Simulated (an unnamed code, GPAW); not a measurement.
# Energy-loss spectra of SiSe2 (model structure) at finite momentum

What would EELS show for SiSe2 (model structure) at finite q? The cell was made here by substitution or stacking, whether or not such a phase is known. The cell is first relaxed with the unnamed code.

Calculated with GPAW 26.7.0; DFT, PBE, plane-wave PAW (GPAW data sets), scalar-relativistic, RPA, finite momentum transfer.

## Step 1: The starting structure

The cell holds 3 atoms: 2 Se and 1 Si. Cell: a = 3.558 Å, b = 3.558 Å, c = 29.505 Å, α = 90.0°, β = 90.0°, γ = 120.0°. All Sn replaced by Si in a single layer of SnSe2. Vacuum lies along c. The height across the vacuum is the one that the program set for its solve, not the one typed.

## Step 2: Relaxation

Spectra hang on bond lengths, so the cell is first brought to its minimum.

This step: DFT, PBE, plane-wave PAW, default files, scalar-relativistic, relaxation (unnamed code).

The input, input.yaml:

```yaml
crystal:
  lattice:
    - [3.55760369, 0.0, 0.0]
    - [-1.77880185, 3.08097517, 0.0]
    - [0.0, 0.0, 19.055728]
  atoms:
    - { symbol: Se, position: [0.33333333, 0.66666667, 0.42515242] }
    - { symbol: Se, position: [0.66666667, 0.33333333, 0.57484758] }
    - { symbol: Si, position: [0.0, 0.0, 0.5] }
  periodic: [true, true, false]
kpoints:
  mp_grid: { grid: [7, 7, 1] }
scf:
  occupations: { method: fermi_dirac, width: 0.05 }
hamiltonian:
  xc: pbe
output:
  forces: true
  stress: true
relax:
  f_tol: 0.02
  max_steps: 50
  cell: {}
```

Launch:

```sh
$ dft run input.yaml --threads 1 --pin off --max-ram 4096MiB --backend cpu --events-out ev --progress --plain --runs-dir out
```

Numbers of over 12 decimals in the logs are rounded to 6 here.

The log of the run:

```text
[...]
F+E_penalty+E_count = -11574.95583936 eV   max|allowed force component| = 3.746e-4 eV/Å   (the final SCF, on the basis selected at the relaxed cell)
  cell:  # Å, volume = 314.7560 Å³
    - [3.509726, 2.847901624213182e-9, 0]
    - [-1.754863, 3.039511, 0]
    - [0, 0, 29.505101]
  atoms:
    - { symbol: Se, position: [0.333333, 0.666667, 0.274273] }
    - { symbol: Se, position: [0.666667, 0.333333, 0.371573] }
    - { symbol: Si, position: [0, 0, 0.322923] }
[key lines of the parts left out:]
SCF converged after 6 iterations
Free energy (F): -11574.955839 eV
Fermi energy:    -5.350680 eV
P = ½ c Tr σ = -0.0004 N/m
```

It took 17 s on 1 thread of Arm Neoverse V2, shared host; peak memory 0.46 GiB.

With the open boundary the program solves in a cell lengthened to 29.5 Å along the normal; volumes below are of that cell.

Relaxation path:

```csv
step,energy less that of the first step (eV),largest force component (eV/Å),volume (Å³)
1,0.0000,0.0109,323.40
2,-0.0080,0.2705,313.86
3,0.0169,0.5774,308.80
4,-0.0138,0.0076,315.06
5,-0.0138,0.0004,314.76
6*,-0.0137,0.0004,314.76
```

Relaxation steps marked * repeat the geometry before them on a plane-wave basis chosen anew for their cell, so energy and pressure can jump there. Relaxation step 3 was tried and not accepted.

Forces are held to the 12 operations that the run works with; a distortion that breaks them can't arise in this run.

```csv
cell as run,before,after,change
a (Å),3.558,3.510,-1.3 %
b (Å),3.558,3.510,-1.3 %
```

The relaxed structure:

```xyz
3
Lattice="3.5097 0.0000 0.0000 -1.7549 3.0395 0.0000 0.0000 0.0000 29.5051" Properties=species:S:1:pos:R:3
Se    0.0000    2.0263    8.0924
Se    1.7549    1.0132   10.9633
Si    0.0000    0.0000    9.5279
```

The relaxation ends with a largest force component of 3.8e-4 eV/Å.

## Step 3: Ground state

First the ground state: is it a metal or has it a gap?

This step: DFT, PBE, plane-wave PAW (GPAW data sets), scalar-relativistic, ground state (GPAW 26.7.0).

The cell differs from the one that the last finished run ended in (c 29.505 → 19.056 Å).

The input, gs.py:

```python
from ase import Atoms
from ase.dft.bandgap import bandgap
from gpaw import GPAW, PW, FermiDirac

atoms = Atoms(['Se', 'Se', 'Si'],
              cell=[[3.50972556, 0.00000000, 0.00000000],
                    [-1.75486278, 3.03951149, 0.00000000],
                    [0.00000000, 0.00000000, 19.05572800]],
              scaled_positions=[[0.33333333, 0.66666667, 0.42467219],
                                [0.66666667, 0.33333333, 0.57532781],
                                [0.00000000, 0.00000000, 0.50000000]],
              pbc=[True, True, False])
atoms.calc = GPAW(mode=PW(500), xc='PBE', kpts={'size': (7, 7, 1), 'gamma': True},
                  occupations=FermiDirac(0.05), maxiter=150, txt='gs.txt')
print('energy (eV)', atoms.get_potential_energy())
print('Fermi level (eV)', atoms.calc.get_fermi_level())
print('valence electrons', atoms.calc.get_number_of_electrons())
print('gap (eV)', bandgap(atoms.calc, output=None)[0])
print('direct gap (eV)', bandgap(atoms.calc, direct=True, output=None)[0])
atoms.calc.write('gs.gpw')
```

Launch:

```sh
$ OMP_NUM_THREADS=1 python gs.py
```

The log of the run:

```text
__  _  _
 | _ |_)|_||  |
 |__||  | ||/\| - 26.7.0

Versions:
  Python: 3.12.14
  ASE:    3.29.0
  Numpy:  2.5.5
  Scipy:  1.18.1
  Libxc:  7.0.0

Input parameters:
  mode=PW(ecut=500.0),
  kpts=MonkhorstPack(size=(7, 7, 1), gamma=True),
  maxiter=150,
  occupations=Occupations(name='fermi-dirac', width=0.05, fixmagmom=False),
  xc=XC(name='PBE')

Diagonalizing LCAO Hamiltonian
Converting LCAO to pw mode

            Se
[...]
|         10 |         2.260 |     0.000 |
|         11 |         2.260 |     0.000 |

Gap: 0.611 eV
Transition (v -> c):
  (s=0, k=1, n=7, [0.00, 0.14, 0.00]) -> (s=0, k=13, n=8, [0.43, 0.00, 0.00])
Direct/indirect transitions are different
Direct gap: 1.177 eV
Transition at: (s=0, k=3, n=7, [0.00, 0.43, 0.00])
vacuum-level: 3.596  # V

--- standard output ---
energy (eV) -13.355426
Fermi level (eV) -1.761911
valence electrons 16.0
gap (eV) 0.611138
direct gap (eV) 1.176926
[key lines of the parts left out:]
Converged in 11 steps
Free energy:     -13.355620
dipole moment: (-3.798910, -6.579905, 0.000128)  # |e|*Ang
```

Numbers from this step:

```
energy                 : -13.36 eV
Fermi energy           : -1.762 eV
gap on the k-mesh      : 0.6111 eV
direct gap on the mesh : 1.177 eV
electrons              : 16
```

There is a gap, 0.61 eV on this mesh (points off the mesh can give less).

## Step 4: Bands for the response

At the fixed density, many empty bands are solved on the mesh of the response, since the spectrum sums over them.

This step: DFT, PBE, plane-wave PAW (GPAW data sets), scalar-relativistic, bands at fixed density (GPAW 26.7.0).

The input, nscf.py:

```python
from ase.dft.bandgap import bandgap
from gpaw import GPAW, FermiDirac

calc = GPAW('gs.gpw').fixed_density(kpts={'size': (18, 18, 1), 'gamma': True}, nbands=50, convergence={'bands': 44},
                                    occupations=FermiDirac(0.001), txt='nscf.txt')
print('gap (eV)', bandgap(calc, output=None)[0])
print('direct gap (eV)', bandgap(calc, direct=True, output=None)[0])
print('top band over the Fermi level (eV)', min(calc.get_eigenvalues(kpt=k)[43] for k in range(len(calc.get_ibz_k_points()))) - calc.get_fermi_level())
calc.write('full.gpw', mode='all')
```

Launch:

```sh
$ OMP_NUM_THREADS=1 python nscf.py
```

The log of the run:

```text
Diagonalizing LCAO Hamiltonian
Converting LCAO to pw mode
convergence criteria:
- Maximum integral of absolute [eigenst]ate change: 4e-08 eV^2 / valence electron
maximum number of iterations: 150

SCF iterations
|iter     |      energy | eigst |  dens |
|iter:   1||             | +3.69 |       |
|iter:   2||             | +2.28 |       |
|iter:   3||             | +1.25 |       |
[...]
|iter:  16||             | -6.69 |       |
|iter:  17||             | -7.02 |       |
|iter:  18||             | -7.40c|       |
SCF steps: 18
  __  _  _
 | _ |_)|_||  |
 |__||  | ||/\| - 26.7.0

Versions:
  Python: 3.12.14
  ASE:    3.29.0
  Numpy:  2.5.5
  Scipy:  1.18.1
  Libxc:  7.0.0

Input parameters:
  mode=PW(ecut=500.0),
  convergence={'bands': 44},
  gpts=array([ 20,  20, 100]),
  kpts=MonkhorstPack(size=(18, 18, 1), gamma=True),
  maxiter=150,
  nbands=50,
  occupations=Occupations(name='fermi-dirac', width=0.001, fixmagmom=False),
  parallel={},
  xc=XC(name='PBE')

--- standard output ---
gap (eV) 0.493257
direct gap (eV) 1.088462
top band over the Fermi level (eV) 18.250239
```

Read-outs, printed or worked out from the files:

```
gap on the k-mesh      : 0.4933 eV
direct gap on the mesh : 1.088 eV
```

## Step 5: Loss at finite momentum

At finite momentum transfer the loss function −Im 1/ε shows plasmons and single-particle transitions.

This step: DFT, PBE, plane-wave PAW (GPAW data sets), scalar-relativistic, RPA, finite momentum transfer (GPAW 26.7.0).

The input, eels.py:

```python
import numpy as np
from gpaw.response.df import DielectricFunction

df = DielectricFunction('full.gpw', frequencies={'type': 'nonlinear', 'domega0': 0.03, 'omega2': 8},
                        ecut=30,
                        eta=0.2,
                        nbands=44,
                        truncation='2D',
                        txt='df.txt')
for i, q_c in enumerate([[0.0555555556, 0.0000000000, 0.0000000000], [0.1666666667, 0.0000000000, 0.0000000000], [0.3333333333, 0.0000000000, 0.0000000000], [0.5000000000, 0.0000000000, 0.0000000000], [0.7777777778, 0.0000000000, 0.0000000000], [1.0000000000, 0.0000000000, 0.0000000000]]):
    df.get_eels_spectrum(xc='RPA', q_c=np.array(q_c), filename=f'eels_{i}.csv')
```

Launch:

```sh
$ OMP_NUM_THREADS=1 python eels.py
```

The log of the run:

```text
Using integrator: PointIntegrator
NonLinearFrequencyDescriptor(from 0.000 to 36.497 eV, 422 points)
Nonperiodic BCs:  [False False  True]
Using integrator: PointIntegrator
NonLinearFrequencyDescriptor(from 0.000 to 36.497 eV, 422 points)
Nonperiodic BCs:  [False False  True]

Calculating chi0 body with:
    Ground state adapter containing:
    Number of spins: 1
    Number of kpoints: 324
    Number of irreducible kpoints: 91
    Number of completely occupied states: 8
    Number of partially occupied states: 8

    Linear response parametrization:
    q_c: [0.0555555556, 0.0, 0.0]
    Number of frequency points: 422
    Planewave cutoff: 30.0
    Number of bands: 44
    Number of planewaves: 85
    Broadening (eta): 0.2

Integrating chi0 body.

Symmetries of q_c:
    Direct symmetries (Uq -> q): 1
    Indirect symmetries (TUq -> q): 0
In total 1 allowed symmetries.

  ( 1  0  0)
  ( 0  1  0)
  ( 0  0  1)

324 groups of equivalent kpoints. 0.0% reduction.

Integral kind: spectral function
```

Read-outs, printed or worked out from the files:

* centre of weight of the strongest loss peak in the window: 10.18 eV

The momentum lies along (0.87, 0.50, 0.00); shown as far as the bands summed reach, 18 eV; for a sheet the height is as the program scales it; sum at mesh points, not converged in k. Loss function −Im 1/ε(q,E) against energy loss; read off at these points:

```csv
energy loss (eV),q = 0.11 Å⁻¹,q = 0.34 Å⁻¹,q = 0.69 Å⁻¹,q = 1.03 Å⁻¹,q = 1.61 Å⁻¹
0.0,0,0,0,0,0
1.0,0.00998,0.00270,0.00183,0.00190,9.0e-4
2.0,0.0493,0.0140,0.0101,0.00841,0.00462
3.0,0.0877,0.0315,0.0209,0.0150,0.00927
4.0,0.170,0.0376,0.0200,0.0247,0.0137
5.0,0.258,0.0559,0.0254,0.0216,0.0290
6.0,0.449,0.0932,0.0560,0.0503,0.0395
7.0,0.632,0.170,0.0920,0.0865,0.0486
8.0,0.983,0.282,0.182,0.126,0.0668
9.0,1.33,0.371,0.195,0.115,0.0734
10.0,1.88,0.405,0.172,0.0980,0.0735
11.0,1.50,0.492,0.171,0.126,0.0886
12.0,1.09,0.596,0.205,0.123,0.107
13.0,0.931,0.634,0.212,0.145,0.102
14.0,0.729,0.709,0.270,0.146,0.110
15.0,0.611,0.764,0.303,0.174,0.107
15.8,0.483,0.877,0.354,0.196,0.120
16.0,0.444,0.877,0.372,0.190,0.117
17.0,0.327,0.731,0.456,0.207,0.128
18.0,0.252,0.561,0.491,0.247,0.144
```

The loss function −Im 1/ε(q,E) (q = 0.11 Å⁻¹) has its highest peak at 10.1 eV.

## Step 6: Summary of results

```yaml
centre_of_weight_of_the_strongest_loss_peak_in_the_window: 10.2 eV
```

What this shows: At q = 0.11 Å⁻¹ the loss function has distinct maxima near 10.1 eV. Heights and fine structure depend on the k-mesh and the broadening typed. The window ends at 18 eV, and stronger loss can lie above it. Excitons are missing, and the PBE gap sets the onset of loss too low as a rule.

[Machine, clock and banner lines and Python warnings are left out of the logs.]

[Logs are printed without paths, hosts, clocks, repeated set-up lines and the standing remarks that a program may print on its own settings, such as how far it seeks lower states.]

[Hosts, paths, dates, database ids (printed as entryN), source tags and the programs' standing remarks are cut or masked in the printed files.]
